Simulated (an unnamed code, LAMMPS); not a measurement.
**Glassy 85GeO2-15Al2O3 (mol %) (86 atoms): support functions against a reference**

Aim: test how closely localised support functions follow the reference on glassy 85GeO2-15Al2O3 (mol %) (86 atoms), and at what cost. A setting counts as converged where the r.m.s. difference of forces stays under 1 % of the r.m.s. force.

Method: Kohn-Sham DFT, PBE, PAW (set soft_2), plane waves, in the unnamed code.

## 1. The starting structure

The cell holds 86 atoms: 22 Ge, 8 Al and 56 O. Its edges and angles: a = 10.611 Å, b = 10.611 Å, c = 10.611 Å, α = 90.0°, β = 90.0°, γ = 90.0°. 86 atoms (22 Ge, 8 Al, 56 O) placed at random at 3.55 g/cm³, melted at 4000 K for 10 ps at fixed volume with the Morse and Coulomb pair potential with partial charges (Pedone, Malavasi, Menziani, Cormack and Segre, J. Phys. Chem. B 110, 11780 (2006)). Quenched from 4000 K to 300 K at 25 K/ps and fixed volume, held 10 ps at zero pressure, then minimised at fixed cell.

Before any run, some limits are plain. The quench rate of 25 K/ps is orders of magnitude faster than experiment, which tends to freeze in extra defects. The starting topology of bonds comes from the classical model, and needn't be the one that DFT or experiment would give. Only the Γ point is sampled, in a cell whose shortest periodic width is 11 Å.

## 2. How the cell was made

A classical potential supplies the starting structure, since it reaches far longer times than DFT.

This step: classical MD, Morse and Coulomb pair potential with partial charges (Pedone, Malavasi, Menziani, Cormack and Segre, J. Phys. Chem. B 110, 11780 (2006)) (LAMMPS 22 Jul 2025 - Update 4).

in.lmp reads:

```
# melt-quench of Ge22Al8O56
units metal
atom_style charge
boundary p p p
region box block 0 10.8211 0 10.8211 0 10.8211
create_box 3 box
mass 1 72.6300   # Ge
mass 2 26.9815   # Al
mass 3 15.9990   # O
create_atoms 1 random 22 322413 NULL overlap 1.5 maxtry 2000
create_atoms 2 random 8 322420 NULL overlap 1.5 maxtry 2000
create_atoms 3 random 56 322427 NULL overlap 1.5 maxtry 2000
pair_style hybrid/overlay pedone 5.5 coul/long 8.0
pair_coeff * * coul/long
pair_coeff 1 3 pedone 0.158118 2.294230 2.261313 5   # Ge-O
pair_coeff 2 3 pedone 0.361581 1.900442 2.164818 0.9   # Al-O
pair_coeff 3 3 pedone 0.042395 1.379316 3.618701 22   # O-O
set type 1 charge 2.4
set type 2 charge 1.8
set type 3 charge -1.2
kspace_style pppm 1.0e-4
neigh_modify delay 0 every 1 check yes
thermo_style custom step time temp pe press density
thermo_modify norm yes
timestep 0.002
thermo 100
min_style cg
minimize 1e-4 1e-4 200 2000
reset_timestep 0
velocity all create 4000 322414 mom yes dist gaussian
fix lim all nve/limit 0.05
fix lan all langevin 4000 4000 0.2 322415 zero yes
thermo 500
run 1000 post no
# [... 10 lines left out ...]
thermo 1666
fix md all npt temp 300 300 0.2 iso 0 0 2
run 5000 post no
unfix md
thermo 100
min_style cg
minimize 0 1e-3 2000 20000
write_dump all custom glass.dump id type xs ys zs modify sort id
```

Launch:

```console
lmp -in in.lmp -log none -nocite
```

Output:

```text
LAMMPS (22 Jul 2025 - Update 4)
Created orthogonal box = (0 0 0) to (10.8211 10.8211 10.8211)
Created 22 atoms
Created 8 atoms
Created 56 atoms
PPPM initialization ...
  G vector (1/distance) = 0.38310146
  grid = 12 12 12
  estimated relative force accuracy = 5.8863267e-05
   Step          Time           Temp          PotEng         Press         Density
         0   0              0             -1.007281       502299.78      3.5509862
        91   0.182          0             -15.664124     -20385.313      3.5509862
Minimization stats:
  Stopping criterion = energy tolerance
  Energy initial, next-to-last, final =
     -1.00728097088011  -15.6627392770536  -15.6641242353085
  Force two-norm initial, final = 283.77106 2.6135829
  Iterations, force evaluations = 91 118
   Step          Time           Temp          PotEng         Press         Density
[... 12 lines left out ...]
[... 1 line left out ...]
   Step          Time           Temp          PotEng         Press         Density
[... 12 lines left out ...]
   Step          Time           Temp          PotEng         Press         Density
[... 3 lines left out ...]
     84966   169.932        339.41502     -15.790068      14548.807      3.7752532
     85000   170            301.66382     -15.781956     -8808.9722      3.7657529
   Step          Time           Temp          PotEng         Press         Density
     85000   170            301.66382     -15.781955     -8807.9857      3.7657529
     85021   170.042        301.66382     -15.826744      3040.9729      3.7657529
Minimization stats:
  Stopping criterion = linesearch alpha is zero
  Energy initial, next-to-last, final =
     -15.7819551592388   -15.826744381761   -15.826744381761
  Force two-norm initial, final = 12.893059 0.51237122
  Iterations, force evaluations = 21 75
```

## 3. Plane-wave single point

This run is the reference for what follows, at a cutoff of 420 eV.

input.yaml reads:

```yaml
crystal:
  lattice:
    - [10.61135, 0.0, 0.0]
    - [0.0, 10.61135, 0.0]
    - [0.0, 0.0, 10.61135]
  atoms:
    - { symbol: Ge, position: [0.69156, 0.32319, 0.40961] }
    - { symbol: Ge, position: [0.30409, 0.47016, 0.71458] }
    - { symbol: Ge, position: [0.82227, 0.5285, 0.08053] }
    - { symbol: Ge, position: [0.51128, 0.00944, 0.75289] }
    - { symbol: Ge, position: [0.02603, 0.97174, 0.25878] }
    - { symbol: Ge, position: [0.71373, 0.73376, 0.88639] }
    - { symbol: Ge, position: [0.97924, 0.3131, 0.96774] }
    - { symbol: Ge, position: [0.6714, 0.79343, 0.56889] }
    - { symbol: Ge, position: [0.81803, 0.05527, 0.47677] }
    - { symbol: Ge, position: [0.3916, 0.28126, 0.07275] }
    - { symbol: Ge, position: [0.05792, 0.51592, 0.29996] }
    - { symbol: Ge, position: [0.77127, 0.16102, 0.84096] }
    - { symbol: Ge, position: [0.81761, 0.53656, 0.57792] }
    - { symbol: Ge, position: [0.40338, 0.75558, 0.88691] }
    - { symbol: Ge, position: [0.03052, 0.5856, 0.81856] }
    - { symbol: Ge, position: [0.30227, 0.57017, 0.11121] }
    - { symbol: Ge, position: [0.03068, 0.96814, 0.69235] }
    - { symbol: Ge, position: [0.53347, 0.93523, 0.24748] }
    - { symbol: Ge, position: [0.11439, 0.75397, 0.47592] }
    - { symbol: Ge, position: [0.57799, 0.62167, 0.26242] }
    - { symbol: Ge, position: [0.2709, 0.17261, 0.6538] }
    - { symbol: Ge, position: [0.4059, 0.19488, 0.37805] }
    - { symbol: Al, position: [0.39937, 0.77438, 0.587] }
    - { symbol: Al, position: [0.70743, 0.2543, 0.10263] }
    - { symbol: Al, position: [0.32684, 0.99043, 0.01127] }
    - { symbol: Al, position: [0.15292, 0.23523, 0.2227] }
    - { symbol: Al, position: [0.03399, 0.87498, 0.96608] }
    - { symbol: Al, position: [0.59775, 0.42012, 0.78071] }
    - { symbol: Al, position: [0.52687, 0.52962, 0.52667] }
    - { symbol: Al, position: [0.78959, 0.97398, 0.08026] }
    - { symbol: O, position: [0.72345, 0.92546, 0.49469] }
    - { symbol: O, position: [0.55543, 0.70446, 0.90846] }
    - { symbol: O, position: [0.92185, 0.04384, 0.60089] }
    - { symbol: O, position: [0.68389, 0.29806, 0.81915] }
    - { symbol: O, position: [0.24207, 0.31894, 0.71099] }
    - { symbol: O, position: [0.0223, 0.72129, 0.90656] }
    - { symbol: O, position: [0.17931, 0.57988, 0.21108] }
    - { symbol: O, position: [0.71205, 0.77385, 0.72915] }
    - { symbol: O, position: [0.05684, 0.82667, 0.61215] }
    - { symbol: O, position: [0.31308, 0.41916, 0.04997] }
    - { symbol: O, position: [0.0648, 0.84482, 0.34952] }
    - { symbol: O, position: [0.9068, 0.0449, 0.34225] }
    - { symbol: O, position: [0.02097, 0.46198, 0.92589] }
    - { symbol: O, position: [0.0596, 0.60465, 0.43752] }
    - { symbol: O, position: [0.07227, 0.25164, 0.07925] }
    - { symbol: O, position: [0.7808, 0.67933, 0.51477] }
    - { symbol: O, position: [0.38005, 0.49552, 0.57214] }
    - { symbol: O, position: [0.34046, 0.25066, 0.23333] }
    - { symbol: O, position: [0.42916, 0.923, 0.87217] }
    - { symbol: O, position: [0.16902, 0.05244, 0.68781] }
    - { symbol: O, position: [0.601, 0.51483, 0.38384] }
    - { symbol: O, position: [0.29591, 0.1819, 0.49349] }
    - { symbol: O, position: [0.44661, 0.4532, 0.79936] }
    - { symbol: O, position: [0.27463, 0.77077, 0.49116] }
    - { symbol: O, position: [0.42534, 0.93156, 0.12648] }
    - { symbol: O, position: [0.65609, 0.49046, 0.64332] }
    - { symbol: O, position: [0.75345, 0.85029, 0.9859] }
    - { symbol: O, position: [0.81519, 0.42012, 0.46903] }
    - { symbol: O, position: [0.96898, 0.95622, 0.83951] }
    - { symbol: O, position: [0.09821, 0.35994, 0.30854] }
    - { symbol: O, position: [0.73517, 0.18914, 0.49575] }
    - { symbol: O, position: [0.92192, 0.22498, 0.84555] }
    - { symbol: O, position: [0.41807, 0.13131, 0.71155] }
    - { symbol: O, position: [0.14406, 0.07802, 0.25055] }
    - { symbol: O, position: [0.91892, 0.55361, 0.7006] }
    - { symbol: O, position: [0.67447, 0.99053, 0.19108] }
    - { symbol: O, position: [0.50464, 0.90426, 0.62983] }
    - { symbol: O, position: [0.55174, 0.28578, 0.06814] }
    - { symbol: O, position: [0.66255, 0.05308, 0.78661] }
    - { symbol: O, position: [0.93485, 0.54006, 0.19515] }
    - { symbol: O, position: [0.83051, 0.36562, 0.04413] }
    - { symbol: O, position: [0.17442, 0.55761, 0.75052] }
    - { symbol: O, position: [0.72107, 0.28348, 0.25702] }
    - { symbol: O, position: [0.36611, 0.72357, 0.73558] }
    - { symbol: O, position: [0.76902, 0.12638, 0.00703] }
    - { symbol: O, position: [0.52527, 0.29323, 0.4284] }
    - { symbol: O, position: [0.31563, 0.6795, 0.99486] }
    - { symbol: O, position: [0.69215, 0.58348, 0.15735] }
    - { symbol: O, position: [0.78782, 0.59691, 0.93428] }
    - { symbol: O, position: [0.95463, 0.93563, 0.11418] }
    - { symbol: O, position: [0.34384, 0.1489, 0.99894] }
    - { symbol: O, position: [0.56498, 0.78103, 0.29082] }
    - { symbol: O, position: [0.43625, 0.58049, 0.20041] }
    - { symbol: O, position: [0.47312, 0.05161, 0.34363] }
    - { symbol: O, position: [0.1861, 0.92381, 0.98665] }
    - { symbol: O, position: [0.53718, 0.69426, 0.5411] }
kpoints:
  mp_grid: { grid: [1, 1, 1] }
hamiltonian:
  xc: pbe
scf:
  occupations: { method: gaussian, width: 0.025 }
output:
  forces: true
  stress: true
  populations: true
  dos:
    method: { smearing: { sigma: 0.15 } }
    de: 0.1
    projected: { site_lists: { Al: [Al], Ge: [Ge], O: [O] } }
  eigenvalues: true
  write_density: true
  write_potential: true
  volumetric_format: npy
```

Launch:

```console
dft run input.yaml --threads 8 --pin off --max-ram 15872MiB --backend cpu --events-out ev --progress --plain --runs-dir out
```

Output:

```text
Engine: dft, aarch64-unknown-linux-gnu
Pseudopotentials: kind: paw
Pseudopotential: Ge, paw, valence charge 14, recommended cutoff 420 eV (normal), Ge.paw
Pseudopotential: Al, paw, valence charge 3, recommended cutoff 420 eV (normal), Al.paw
Pseudopotential: O, paw, valence charge 6, recommended cutoff 420 eV (normal), O.paw
Functional definition: PBE
  parameter kappa = 0.804
  parameter beta = 0.066725
  exchange = pbe_x(kappa = kappa, mu = beta*pi^2/3)
  correlation = pbe_c(beta = beta)
Crystal: 86 atoms, lattice volume = 1194.846 Å³
Basis set: ecut = 420 eV, 23439 PW (Γ), exchange–correlation on 144×144×144 points (8 copies of the dense FFT grid, shifted against one another)
Bands: 420, of which v1, the nominal top of the filled ones, is band 334 counted from 1 (333 counted from 0)
Symmetry: 1 space group operations
Space group: P1 (ITA 1), of the structure as read, at distance tolerance 1.1e-4 Å
k-points: 1
Non-local potential: Ge, projectors of the file, l = 0: 2, l = 1: 2, l = 2: 3, l = 3: 1
Non-local potential: Al, projectors of the file, l = 0: 2, l = 1: 2, l = 2: 1
Non-local potential: O, projectors of the file, l = 0: 2, l = 1: 2, l = 2: 1
PAW form: soft (Blöchl's): semilocal exchange-correlation on the pseudo side does not see the compensation charge
PAW one-centre angular grid: Ge, 590 points (default); XC on 64 Gauss nodes
PAW one-centre angular grid: Al, 110 points (default); XC on 64 Gauss nodes
PAW one-centre angular grid: O, 110 points (default); XC on 64 Gauss nodes
Initial density: superposition of atomic densities (neutral atoms: chi_scale 0, normalization atom), corrected by the library's trained network
Initial wavefunctions: pseudopotential atomic-orbital guess
Functional: x = pbe(κ = 0.804, μ = 0.219515), c = pbe(β = 0.066725)
SCF iter   1: F=—  HF=-130573.845141 eV  |F-HF|=—  |Δ(HF+E_count)|=         —  Δρ=2.73e-3  dr2=9.01e-2  ethr=1.77e-3  ⟨swp⟩=6.0  Hψ=1547  notcnv=0  defer=61
preconditioner: auto → Resta (q_TF=auto, 2.476 Å⁻¹)  ε∞=2.8  [insulator: Δε(μ)=2.153 eV  Ē_g=20.511 eV  σ=0.025 eV  W_gap=1.00  n_scr=304 (ndim 8)  ℏωp=27.8 eV  f_vac=0.192  D(μ)=0.00/eV (n_scr^D=0)  ε∞_Penn≈2.8]
SCF iter   2: F=—  HF=-130573.849853 eV  |F-HF|=—  |Δ(HF+E_count)|=   4.71e-3  Δρ=1.45e-3  dr2=1.85e-2  ethr=1.35e-5  ⟨swp⟩=2.0  Hψ=716  notcnv=0  defer=77
SCF iter   3: F=—  HF=-130573.852804 eV  |F-HF|=—  |Δ(HF+E_count)|=   2.95e-3  Δρ=5.79e-4  dr2=4.46e-3  ethr=2.76e-6  ⟨swp⟩=2.0  Hψ=552  notcnv=0  defer=77
SCF iter   4: F=—  HF=-130573.853050 eV  |F-HF|=—  |Δ(HF+E_count)|=   2.45e-4  Δρ=1.62e-4  dr2=3.06e-4  ethr=6.67e-7  ⟨swp⟩=2.0  Hψ=537  notcnv=0  defer=77
SCF iter   5: F=—  HF=-130573.853189 eV  |F-HF|=—  |Δ(HF+E_count)|=   1.39e-4  Δρ=1.04e-4  dr2=1.05e-4  ethr=4.59e-8  ⟨swp⟩=2.0  Hψ=664  notcnv=0  defer=77
SCF iter   6: F=—  HF=-130573.853187 eV  |F-HF|=—  |Δ(HF+E_count)|=   1.68e-6  Δρ=2.23e-5  dr2=5.48e-6  ethr=1.57e-8  ⟨swp⟩=2.0  Hψ=562  notcnv=0  defer=77
SCF iter   7: F=—  HF=-130573.854246 eV  |F-HF|=—  |Δ(HF+E_count)|=   1.06e-3  Δρ=1.14e-5  dr2=1.24e-6  ethr=8.20e-10  ⟨swp⟩=2.0  Hψ=753  notcnv=0  defer=77
SCF iter   8: F=—  HF=-130573.854247 eV  |F-HF|=—  |Δ(HF+E_count)|=   4.98e-7  Δρ=4.86e-6  dr2=2.25e-7  ethr=1.85e-10  ⟨swp⟩=2.0  Hψ=660  notcnv=0  defer=77
SCF iter   9: F=-130573.854247 eV  HF=-130573.854247 eV  |F-HF|=3.14e-9  |Δ(HF+E_count)|=   1.22e-7  Δρ=1.56e-6  dr2=2.71e-8  ethr=1.50e-11  ⟨swp⟩=16.0  Hψ=3089  notcnv=0
SCF 1 converged in 9 iterations: F = -130573.854247 eV  dr2 = 2.71e-8
  greatest PAW one-centre occupation: 0.999 electrons in one spin orbital (limit 2), on the Ge atom at site 7 (counted from 0), in its partial waves of l = 2
SCF converged after 9 iterations
Free energy (F): -130573.854247 eV
Harris-Foulkes:  -130573.854247 eV  (|F-HF|=3.14e-9)
Internal energy: -130573.854247 eV  (E = F + TS)
E sigma→0 (E₀):  -130573.854247 eV
Fermi energy:    5.123881 eV
--- Per-component energies (eV) ---
  E_band       = -5728.402340
  E_kinetic    = 12563.032062
  E_local      = -94156.982021  (includes V_loc(G=0)·N_el)
  E_nonlocal   = 12177.634989
  E_hartree    = 39898.739792
  E_xc         = -6084.885542
  E_vxc        = -6896.132253  (∫ρ·V_xc dr)
  E_paw        = -57227.210360  (= ΣΔE_a)
  E_vpaw       = -9213.587198  (= ΣTr[D̂ρ^β])
  E_aug_tail   = 0.149414  (compensation charges beyond the density's cutoff)
  E_ewald      = -37744.332581
  E_smearing   = -0.000000  (= −TS)
  E_closure    = -0.000000  (closes the sum)
  Σ components = -130573.854247   (vs F -130573.854247, Δ=0.00e0)
--- Forces (eV/Å), atoms counted from 1 ---
  atom   1  Ge    -0.46322657    -0.49890640    -1.18318251
  atom   2  Ge     1.57539608    -0.17426718    -0.28463158
  atom   3  Ge     0.06263164     0.63558045     0.60198445
  atom   4  Ge    -0.63363571    -0.82239871    -0.27678588
  atom   5  Ge     0.31668877     0.02924604     1.54437383
  atom   6  Ge    -1.08465250     1.15044741    -0.37265317
  atom   7  Ge    -0.07849878     0.25700003     0.74640003
  atom   8  Ge     0.22803363    -0.32529537     1.55838625
  atom   9  Ge     0.94263134    -0.69455936    -0.05985554
  atom  10  Ge     1.53434134    -0.42052492     0.06862289
  atom  11  Ge     0.72487034    -0.66508145    -1.07570882
  atom  12  Ge    -0.88965309     0.80966682     0.12293123
  atom  13  Ge    -1.34086232     0.65664459     1.03289163
  atom  14  Ge     1.48614633    -0.06621042    -1.09823508
[...]
atom  85  O     -0.36519474    -0.46587712     0.07300535
  atom  86  O     -0.56595042     0.49881461    -0.65039153
  max |Σ_I F_I| component: 2.31e-4 eV/Å
--- Stress (GPa, compression-positive) ---
        7.839354      -0.033252      -0.859794
       -0.033252       9.061656      -0.813488
       -0.859788      -0.813489       8.918549
  P = ⅓ Tr σ = 8.6065 GPa (86.065 kbar)
--- Band table (eV) ---
  k-point 0: bands = ["-21.1030", "-21.0045", "-20.8083", "-20.7873", [... 404 levels ...], "13.9953", "14.0257", "14.0439", "14.0816", "14.1501", "14.1883", "14.1965", "14.2745", "14.3022", "14.3364", "14.4038", "14.4936"]
--- Löwdin populations: 86 sites ---
  site symbol       q [e]
     0     Ge     12.3882
     1     Ge     12.3469
     2     Ge     12.3609
[...]
85      O      6.8090
  spilling = 0.005485 (of n_electrons = 668.000000)
```

It took 11 s on 8 threads of Arm Neoverse V2, shared host; peak memory 1.7 GiB.

Reading the cycles: dr2 is the Hartree energy of the density residual (eV), the measure of convergence; HF is the Harris–Foulkes estimate of the energy, which meets the free energy F at convergence.

Read from the output:

```yaml
free_energy: -130573.8542 eV
free_energy_per_atom: -1518.3006 eV/atom
scf_cycles: 9
pressure: 8.607 GPa
r_m_s_force_component: 0.8022 eV/Å
longest_force: 2.482 eV/Å
fermi_energy: 5.124 eV
spacing_of_highest_filled_and_lowest_empty_level: 2.07 eV
spilling_of_the_projection: 0.005485
```

The r.m.s. force component of 0.80 eV/Å and the pressure of 8.6 GPa set the scale for the differences below.

## 4. Support functions low

The cell is solved in localised support functions.

This step: Kohn-Sham DFT, PBE, PAW (set soft_2), localised support functions (low) (unnamed code).

input.yaml, the sections that differ from step 3:

```yaml
scf:
  occupations: { method: gaussian, width: 0.025 }
  eigensolver: { kind: { support_functions: { accuracy: low } } }
  max_iter: 150
output:
  forces: true
  eigenvalues: true
# crystal, kpoints, hamiltonian: as in step 3
```

Output:

```text
Warning: scf.eigensolver.kind.support_functions: disabling space-group detection — the functions' gradient is summed over unrotated k-points, so no spatial operation reduces the k-mesh or symmetrises the density; time reversal is kept, so that k and −k are solved as one point where they differ and the mesh holds both, and exact exchange and, on two spinor components, a DFT+U term hold to it where the run has them: [...]
settings of this run that can trade accuracy for cost: scf.eigensolver.kind.support_functions; scf.eigensolver.kind.support_functions.accuracy: low [...]
[...]
Crystal: 86 atoms, lattice volume = 1194.846 Å³
Basis set: ecut = 420 eV, 23439 PW (Γ), exchange–correlation on 150×150×150 points (8 copies of the dense FFT grid, shifted against one another)
Bands: 401, of which v1, the nominal top of the filled ones, is band 334 counted from 1 (333 counted from 0)
Symmetry: 1 space group operations
k-points: 1
[...]
SCF iter   1: F=—  HF=-130556.969906 eV  |F-HF|=—  |Δ(HF+E_count)|=         —  Δρ=1.15e-1  dr2=1.14e2  ethr=1.00e-1
[...]
SCF iter  12: F=—  HF=-130574.463140 eV  |F-HF|=—  |Δ(HF+E_count)|=   1.22e-3  Δρ=4.72e-5  dr2=2.03e-5  ethr=1.38e-8  κ⁻¹=5.0e-5(r=7)
SCF iter  13: F=-130574.464153 eV  HF=-130574.464155 eV  |F-HF|=1.90e-6  |Δ(HF+E_count)|=   1.01e-3  Δρ=1.22e-5  dr2=2.05e-6  ethr=3.03e-9
SCF 1 converged in 13 iterations: F = -130574.478545 eV  dr2 = 2.05e-6
[...]
SCF converged after 13 iterations
Stability not checked: this state was not tested for a lower state beside it, because the mixer in use, unlike msr1, does not test its closes by its own steps (another_mixer; see scf.mixing.algorithm and scf.lower_state_search)
Free energy (F): -130574.478545 eV
[...]
Internal energy: -130574.478545 eV  (E = F + TS)
E sigma→0 (E₀):  -130574.478545 eV
Fermi energy:    5.123620 eV
[...]
Σ components = -130574.478545   (vs F -130574.478545, Δ=0.00e0)
--- Forces (eV/Å), atoms counted from 1 ---
  atom   1  Ge    -0.45865664    -0.50829126    -1.18155128
  atom   2  Ge     1.57793031    -0.18025961    -0.28782231
  atom   3  Ge     0.05891346     0.63413749     0.60296614
  atom   4  Ge    -0.63476370    -0.82591620    -0.27787142
[...]
atom  86  O     -0.55611842     0.50336363    -0.64901330
  max |Σ_I F_I| component: 2.68e-3 eV/Å
--- Band table (eV) ---
[...]
```

It took 58 s on 8 threads; peak memory 3.7 GiB; 7.5 min of CPU time.

The program notes that the band table was not solved further than the SCF left it and it switched symmetry off.

Keys that differ from the reference: support_functions.accuracy = "low" and scf.max_iter = 150.

Forces differ from the reference by 5.4 meV/Å r.m.s., 0.67 % of their size, within a tolerance of 1 %; the energy by -7.3 meV/atom. It took roughly 5.1 times the reference's time (one timing each, with unlike analyses asked), in 13 cycles against 9.

(Part 1 of 3 ends here.)

[Long decimals in the printed logs are rounded to 6 places.]

[Logs are printed without paths, hosts, clocks, repeated set-up lines and the standing remarks that a program may print on its own settings, such as how far it seeks lower states.]

[Hosts, paths, dates, database ids (printed as entryN), source tags and the programs' standing remarks are cut or masked in the printed files.]
